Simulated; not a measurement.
**Lattice dynamics of BaF2 (Frankdicksonite, Fm-3m)**

Aim: the phonons of BaF2 (Frankdicksonite, Fm-3m) at a cell relaxed beforehand at this level. After the zone centre comes a 4×4×4 q mesh on a 8×8×8 k mesh.

Program: an electronic-structure code. Level of theory: DFT LDA, scalar-relativistic, plane waves, PAW; PAW set soft_1. Results are calculated unless marked as measured.

### 1. Starting point

It takes space group Fm-3m (No. 225, cubic). The conventional cell has a = 6.044 Å, b = 6.044 Å, c = 6.044 Å, α = 90.00°, β = 90.00°, γ = 90.00°. Nearest to Ba lie 8 F at 2.62 Å. Nearest to F lie 4 Ba at 2.62 Å. Farther neighbours and most contacts between anions are not listed.

### 2. Modes at Γ

The cell comes from relaxations at this level that are not shown. The zone centre comes first: it holds the modes that light can see, as far as symmetry allows. The response to a homogeneous field gives the Born charges and the dielectric tensor, and its change with displacement the Raman tensors.

File input.yaml:

```yaml
crystal:
  lattice:
    - [0.0, 3.0219807682, 3.0219807682]
    - [3.0219807682, 0.0, 3.0219807682]
    - [3.0219807682, 3.0219807682, 0.0]
  atoms:
    - { symbol: Ba, position: [0.0, 0.0, 0.0] }
    - { symbol: F, position: [0.25, 0.25, 0.25] }
    - { symbol: F, position: [0.75, 0.75, 0.75] }
kpoints:
  mp_grid: { grid: [8, 8, 8] }
hamiltonian:
  xc: lda
  pseudopotentials: { kind: paw, paw: { folder: soft_1 }, xc_functional: pbe }
scf:
  occupations: { method: fixed }
output:
  eigenvalues: true
phonons:
  method: dfpt
  dielectric: true
  rigid_motions: translations
  raman: true
```

Run with:

```bash
dft run input.yaml --threads 4 --pin off --max-ram 10240MiB --backend cpu --events-out ev --progress --plain --runs-dir out
```

Numbers of over 12 decimals in the logs are rounded to 6 here.

Log:

```text
Engine: dft, x86_64-unknown-linux-gnu
Pseudopotentials: kind: paw
Pseudopotential: Ba, paw, valence charge 10, recommended cutoff 420 eV (normal), soft_1/Ba.paw
Pseudopotential: F, paw, valence charge 7, recommended cutoff 420 eV (normal), soft_1/F.paw
Functional definition: SPW92
  exchange = slater_x
  correlation = pw_c
Crystal: 3 atoms, lattice volume = 55.196 Å³
Basis set: ecut = 420 eV, 1067 PW (Γ), exchange–correlation on 60×60×60 points (8 copies of the dense FFT grid, shifted against one another)
Bands: 16, of which v1, the nominal top of the filled ones, is band 12 counted from 1 (11 counted from 0)
Symmetry: 48 space group operations
k-points: 95 of 512 (irreducible under 4 space group operations, time reversal used)
Non-local potential: Ba, projectors of the file, l = 0: 3, l = 1: 2, l = 2: 2, l = 3: 2
Non-local potential: F, projectors of the file, l = 0: 2, l = 1: 2, l = 2: 1
PAW form: soft (Blöchl's): semilocal exchange-correlation on the pseudo side does not see the compensation charge
PAW frozen core: Ba, regenerated for the run's functional, and the local potential with it (the file was generated under x = pbe(κ = 0.804, μ = 0.219515), c = pbe(β = 0.066725))
PAW frozen core: F, regenerated for the run's functional, and the local potential with it (the file was generated under x = pbe(κ = 0.804, μ = 0.219515), c = pbe(β = 0.066725))
PAW one-centre angular grid: Ba, 194 points (default); XC on 64 Gauss nodes
PAW one-centre angular grid: F, 110 points (default); XC on 64 Gauss nodes
Initial density: superposition of atomic densities (chi_scale 0.1, normalization cell, long waves kept (reshape's long-wave potential 0.00 eV rms))
Initial wavefunctions: pseudopotential atomic-orbital guess
Functional: x = slater, c = lda
SCF iter   1: F=—  HF=-7376.894035 eV  |F-HF|=—  |Δ(HF+E_count)|=         —  Δρ=1.62e-1  dr2=1.26e1  ethr=3.10e-3  ⟨swp⟩=5.3  Hψ=8393  notcnv=0  defer=114
preconditioner: auto → none  [insulator: Δε(μ)=4.558 eV  Ē_g=13.872 eV  n_scr=14 (ndim 8)  ℏωp=23.4 eV  f_vac=0.000  ε∞_Penn≈3.9]
SCF iter   2: F=—  HF=-7375.163517 eV  |F-HF|=—  |Δ(HF+E_count)|=    1.73e0  Δρ=1.29e-1  dr2=5.76e0  ethr=3.10e-3  ⟨swp⟩=4.0  Hψ=5113  notcnv=0  defer=95
SCF iter   3: F=—  HF=-7373.491233 eV  |F-HF|=—  |Δ(HF+E_count)|=    1.67e0  Δρ=1.52e-2  dr2=1.43e-1  ethr=3.10e-3  ⟨swp⟩=2.9  Hψ=3163  notcnv=0  defer=135
SCF iter   4: F=—  HF=-7373.480107 eV  |F-HF|=—  |Δ(HF+E_count)|=   1.11e-2  Δρ=6.29e-3  dr2=1.73e-2  ethr=5.97e-4  ⟨swp⟩=2.1  Hψ=3157  notcnv=0  defer=155
SCF iter   5: F=—  HF=-7373.477770 eV  |F-HF|=—  |Δ(HF+E_count)|=   2.34e-3  Δρ=7.35e-4  dr2=1.77e-4  ethr=7.20e-5  ⟨swp⟩=2.4  Hψ=2336  notcnv=0  defer=181
SCF iter   6: F=—  HF=-7373.477777 eV  |F-HF|=—  |Δ(HF+E_count)|=   6.68e-6  Δρ=5.61e-5  dr2=1.10e-6  ethr=7.37e-7  ⟨swp⟩=2.2  Hψ=3149  notcnv=0  defer=181
SCF iter   7: F=—  HF=-7373.477776 eV  |F-HF|=—  |Δ(HF+E_count)|=   6.04e-7  Δρ=1.40e-5  dr2=9.10e-8  ethr=4.60e-9  ⟨swp⟩=2.2  Hψ=2404  notcnv=0  defer=46
SCF iter   8: F=-7373.477776 eV  HF=-7373.477776 eV  |F-HF|=5.00e-11  |Δ(HF+E_count)|=   2.18e-8  Δρ=4.43e-7  dr2=8.46e-11  ethr=1.00e-12  ⟨swp⟩=9.9  Hψ=13690  notcnv=0
SCF 1 converged in 8 iterations: F = -7373.477776 eV  dr2 = 8.46e-11
  greatest PAW one-centre occupation: 0.956 electrons in one spin orbital (limit 2), on the Ba atom at site 0 (counted from 0), in its partial waves of l = 0
DFPT response loops at Γ: preconditioner auto → none (the input reference at scf.mixing.eps_inf says where Resta's filter doesn't serve); β = 0.50; Broyden in place of MSR1
── the response to a field inside a basis, on 8×8×8 k-points: an SCF that follows is theirs, and a resumed run solves both again ──
Bands: 13, of which v1, the nominal top of the filled ones, is band 12 counted from 1 (11 counted from 0)
k-points: 60 of 512 (irreducible under 12 space group operations)
Initial density: handed on by an earlier stage of this run
Initial wavefunctions: pseudopotential atomic-orbital guess (no wavefunctions were taken with the density)
Eigensolver: Dense (60 Hₖ)
SCF iter   1: F=—  HF=-7373.477401 eV  |F-HF|=—  |Δ(HF+E_count)|=         —  Δρ=5.75e-4  dr2=3.07e-5  ethr=1.00e-1
preconditioner: auto → none  [insulator: Δε(μ)=6.876 eV  Ē_g=15.115 eV  n_scr=14 (ndim 8)  ℏωp=24.5 eV  f_vac=0.108  ε∞_Penn≈3.6]
SCF iter   2: F=—  HF=-7373.477389 eV  |F-HF|=—  |Δ(HF+E_count)|=   1.19e-5  Δρ=2.19e-4  dr2=1.23e-5  ethr=1.28e-7
SCF iter   3: F=—  HF=-7373.477387 eV  |F-HF|=—  |Δ(HF+E_count)|=   2.46e-6  Δρ=1.48e-4  dr2=3.16e-6  ethr=5.12e-8
SCF iter   4: F=—  HF=-7373.477385 eV  |F-HF|=—  |Δ(HF+E_count)|=   1.14e-6  Δρ=9.36e-6  dr2=1.60e-8  ethr=1.32e-8
SCF iter   5: F=—  HF=-7373.477385 eV  |F-HF|=—  |Δ(HF+E_count)|=  3.90e-10  Δρ=1.45e-6  dr2=4.07e-10  ethr=6.67e-11
SCF iter   6: F=-7373.477385 eV  HF=-7373.477385 eV  |F-HF|=9.09e-13  |Δ(HF+E_count)|=  4.09e-11  Δρ=3.84e-8  dr2=4.05e-13  ethr=1.70e-12
SCF 1 converged in 6 iterations: F = -7373.477385 eV  dr2 = 4.05e-13
DFPT response loops at Γ: mixed as the last ones told, above
DFPT response loops at Γ: mixed as the last ones told, above
DFPT response loops at Γ: mixed as the last ones told, above
SCF converged after 8 iterations
Free energy (F): -7373.477776 eV
Harris-Foulkes:  -7373.477776 eV  (|F-HF|=5.00e-11)
Internal energy: -7373.477776 eV  (E = F + TS)
E sigma→0 (E₀):  -7373.477776 eV
Fermi energy:    3.471493 eV
--- Per-component energies (eV) ---
  E_band       = -91.240444
  E_kinetic    = 555.046688
  E_local      = -1532.158058  (includes V_loc(G=0)·N_el)
  E_nonlocal   = 275.102283
  E_hartree    = 564.332021
  E_xc         = -349.227259
  E_vxc        = -326.299829  (∫ρ·V_xc dr)
  E_paw        = -5410.969553  (= ΣΔE_a)
  E_vpaw       = -191.597119  (= ΣTr[D̂ρ^β])
  E_aug_tail   = 0.001397  (compensation charges beyond the density's cutoff)
  E_ewald      = -1476.114318
  E_core_change = 0.509023  (= ΣΔE_core)
  E_smearing   = -0.000000  (= −TS)
  E_closure    = 0.000000  (closes the sum)
  Σ components = -7373.477776   (vs F -7373.477776, Δ=0.00e0)
--- Band table (eV; the first three rows and the last of 95) ---
  k-point 0: bands = [... 8 lower, 1.6760, 3.3046, 3.3046, 3.3046, 10.2350, 12.9160, 12.9160, 15.4888]
  k-point 1: bands = [... 8 lower, 1.8811, 3.1833, 3.2877, 3.2877, 10.6141, 12.8949, 12.8949, 15.2592]
  k-point 2: bands = [... 8 lower, 2.3672, 2.9441, 3.2631, 3.2631, 11.4581, 12.8759, 12.8759, 14.6845]
  k-point 94: bands = [... 8 lower, 3.0386, 3.0796, 3.0796, 3.1319, 10.9076, 13.5855, 13.7771, 13.7771]
--- Phonons (Γ-DFPT): 2 representative perturbations + reference, on 95 of 512 k-points (Σ response iterations 7) ---
  k mesh reduced under 4 symmetry operations, with k and −k counted as one. Each operation leaves every solved perturbation unchanged. A smaller set is not considered because the run solves the response to a homogeneous field
  ASR residual: 5.004e-4 → 0.000e0 eV/Å²; symmetrization residual: 1.250e-6 eV/Å²
  ASR residual per site (eV/Å²): 5.00e-4 3.74e-4 3.74e-4
  Γ frequencies (cm⁻¹): 0.00 0.00 0.00 200.02 200.02 200.02 255.45 255.45 255.45
  ε∞ (high-frequency dielectric tensor):
        2.468846    -0.000000    -0.000000
        0.000000     2.468846     0.000000
       -0.000000    -0.000000     2.468846
  ε⁰ (static dielectric tensor: ions relaxed, cell fixed):
        7.685395     0.000000     0.000000
        0.000000     7.685395    -0.000000
        0.000000    -0.000000     7.685395
  ε⁰ − ε∞ (ionic part):
        5.216549     0.000000     0.000000
        0.000000     5.216549    -0.000000
        0.000000    -0.000000     5.216549
  softest optical mode at Γ: 200.02 cm⁻¹; the repairs (sum rule, projections) moved no ω² at Γ by more than (2.35 cm⁻¹)²
  Born effective charges Z* (e; rows j = field, columns β = displacement):
    site 0:
         2.63965   -0.00000    0.00000
         0.00000    2.63965    0.00000
         0.00000   -0.00000    2.63965
    site 1:
        -1.31982    0.00000   -0.00000
        -0.00000   -1.31982   -0.00000
         0.00000    0.00000   -1.31982
    site 2:
        -1.31982    0.00000   -0.00000
        -0.00000   -1.31982   -0.00000
         0.00000    0.00000   -1.31982
  Z* charge neutrality: 2.947e-5 e pre-enforcement
  k-mesh period / interband length: 34.2 Å / 0.95 Å = 35.93 at k = (0.0000, 0.0000, 0.0000), direct gap 6.930 eV — 14 or more, which is no proof of convergence
  Raman tensors (in the event stream and the table raman_tensors.tsv): an entry may err by 3.8e-3 Å², one of the second-order susceptibility by 8.5e-21 pm/V (basis, points and sum rule); their sum over the sites missed zero by 2.220e-16 Å² ahead of its enforcement
  optical modes at Γ without the LO–TO term, one row a degenerate level:
      ω (cm⁻¹)  modes    IR ((D/Å)²/amu)  static Raman (Å⁴/amu)  depolarisation
        200.02      3            16.2037                 0.0000               —
        255.45      3             0.0000                 7.2815           0.750
  optical modes at Γ + LO–TO along q̂ = [1.0000, 0.0000, 0.0000]:
      ω (cm⁻¹)  modes    IR ((D/Å)²/amu)  static Raman (Å⁴/amu)  depolarisation
        200.02      2            10.8025                 0.0000               —
        255.45      3             0.0000                 7.2815           0.750
        352.91      1             5.4012                 0.0000               —
  optical modes at Γ + LO–TO along q̂ = [0.0000, 1.0000, 0.0000]:
      ω (cm⁻¹)  modes    IR ((D/Å)²/amu)  static Raman (Å⁴/amu)  depolarisation
        200.02      2            10.8025                 0.0000               —
        255.45      3             0.0000                 7.2815           0.750
        352.91      1             5.4012                 0.0000               —
  optical modes at Γ + LO–TO along q̂ = [0.0000, 0.0000, 1.0000]:
      ω (cm⁻¹)  modes    IR ((D/Å)²/amu)  static Raman (Å⁴/amu)  depolarisation
        200.02      2            10.8025                 0.0000               —
        255.45      3             0.0000                 7.2815           0.750
        352.91      1             5.4012                 0.0000               —
```

Run time: 56 s. Hardware: 4 threads of Intel Xeon Platinum 8488C (Sapphire Rapids), shared host; peak memory 1 GiB; 3.5 min of CPU time.

Numbers from this step:

```yaml
gap_on_the_k_mesh: 6.763 eV
volume_per_atom: 18.40 Å³
sum_rule_residual_before_enforcement: 5.00e-4 eV/Å²
miss_of_the_charge_sum_rule: 2.95e-5 e
point_group: m-3m
highest_optical_mode_at_the_zone_centre_no_lo_to_term: 255.4 cm⁻¹
lowest_optical_zone_centre_mode: 200.0 cm⁻¹
mean_high_frequency_dielectric_constant: 2.469
largest_born_charge_third_of_the_trace: 2.640 e
mean_static_dielectric_constant: 7.685
top_of_the_zone_centre_spectrum_with_the_field: 352.9 cm⁻¹
```

Without the LO-TO term. Patterns of degenerate modes are one choice out of their space. The modes at Γ (shares of kinetic energy by element, %):

```
mode  frequency (cm⁻¹)  symmetry  Ba %  F %
   1               0.0  acoustic    78   22
   2               0.0  acoustic    78   22
   3               0.0  acoustic    78   22
   4             200.0       T1u    22   78
   5             200.0       T1u    22   78
   6             200.0       T1u    22   78
   7             255.4       T2g     0  100
   8             255.4       T2g     0  100
   9             255.4       T2g     0  100
```

Displacements in mode 4 (200.0 cm⁻¹), the largest set to 1:
```
Ba1 -0.28  0.11  0.05
F2   1.00 -0.41 -0.17
F3   1.00 -0.41 -0.17
```

Displacements in mode 8 (255.4 cm⁻¹), the largest set to 1:
```
Ba1  0.00  0.00  0.00
F2   0.00 -0.32 -1.00
F3   0.00  0.32  1.00
```

Optical modes at the zone centre, without and with the macroscopic field of the longitudinal modes; each column is sorted by frequency, so a row need not hold one and the same mode. Modes with and without the field, by row:

```
rank among optical modes  no field (cm⁻¹)  q along (1, 0, 0) (cm⁻¹)
                       1              200                       200
                       2              200                       200
                       3              200                     255.4
                       4            255.4                     255.4
                       5            255.4                     255.4
                       6            255.4                     352.9
```

Born charge (rows field, columns displacement) (e), principal values of the symmetric part by kind of site:

```
atom  atoms with these values    low  middle   high   mean
 Ba1                        1   2.64    2.64   2.64   2.64
  F2                        2  -1.32   -1.32  -1.32  -1.32
```

In full for F2:

```
-1.32  0.00  0.00
 0.00 -1.32  0.00
 0.00  0.00 -1.32
```

High-frequency dielectric tensor:

```
2.47 0.00 0.00
0.00 2.47 0.00
0.00 0.00 2.47
```

Static dielectric tensor (ions relaxed, fixed cell):

```
7.69 0.00 0.00
0.00 7.69 0.00
0.00 0.00 7.69
```

Transverse modes. Infrared lines, with heights relative to the strongest:

```
position (cm⁻¹)  label  relative intensity
            200    T1u                 100
            255    T2g                 0.0
```

Activity x (w_L - w)^4 (n + 1)/w, 532 nm, 300 K; modes without the macroscopic field alone. Raman lines, with heights relative to the strongest:

```
position (cm⁻¹)  label  relative intensity
            200    T1u                 0.0
            255    T2g                 100
```

Before it was imposed, the acoustic sum rule was missed by 5.0e-4 eV/Å² and the charge sum rule by 2.9e-5 e. Small misses are needed for a sound result but don't prove that mesh and cutoff are converged. The lowest optical mode is real, 200 cm⁻¹.

(Part 1 of 2 ends here.)

[Logs are printed without paths, hosts, clocks, repeated set-up lines and the standing remarks that a program may print on its own settings, such as how far it seeks lower states.]

[Hosts, paths, dates, database ids (printed as entryN), source tags and the programs' standing remarks are cut or masked in the printed files.]
